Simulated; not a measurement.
# Direct or indirect: WSeS sheet (P3m1)

```
CELL_PARAMETERS angstrom
3.25191 0.00000 0.00000
-1.62596 2.81624 0.00000
0.00000 0.00000 30.27682
ATOMIC_POSITIONS crystal
W 0.00000 0.00000 0.31390
Se 0.33333 0.66667 0.37048
S 0.33333 0.66667 0.26312
```

Method: PBE, independent particles, without spin-orbit coupling, line width 0.15 eV (Gaussian). The band structure gives a fundamental gap of 1.70 eV. The spectrum of vertical transitions near the edge:

| E (eV) | absorbance (%), E ∥ xy |
| --- | --- |
| 1.20 | 0.00 |
| 1.32 | 0.00 |
| 1.44 | 0.03 |
| 1.56 | 0.41 |
| 1.68 | 1.87 |
| 1.80 | 3.62 |
| 1.92 | 4.24 |
| 2.04 | 4.30 |
| 2.16 | 4.35 |
| 2.28 | 4.93 |
| 2.40 | 8.02 |
| 2.52 | 13.73 |
| 2.64 | 16.54 |
| 2.76 | 16.26 |
| 2.88 | 16.27 |

Question: Is the gap direct or indirect, and about where do vertical transitions set in?

Answer: Direct: the band path has its least direct gap at the fundamental one, 1.70 eV, and the curves rise from there. Lines are broadened by 0.15 eV, which spreads the edge.

Cells made by substitution are models, which may or may not match a known phase.

Wall times of the underlying runs (PBE, WSeS, 3 atoms, k-mesh 8×8×1, cutoff 420 eV), all on 4 threads of Arm Neoverse V2, shared host:

| run | dense mesh | wall time |
| --- | --- | --- |
| cell relaxation | – | 8.3 s |
| SCF and bands | – | 5.4 s |
| SCF and optical response | 21×21×1 | 73 s |

[Logs are printed without paths, hosts, clocks, repeated set-up lines and the standing remarks that a program may print on its own settings, such as how far it seeks lower states.]
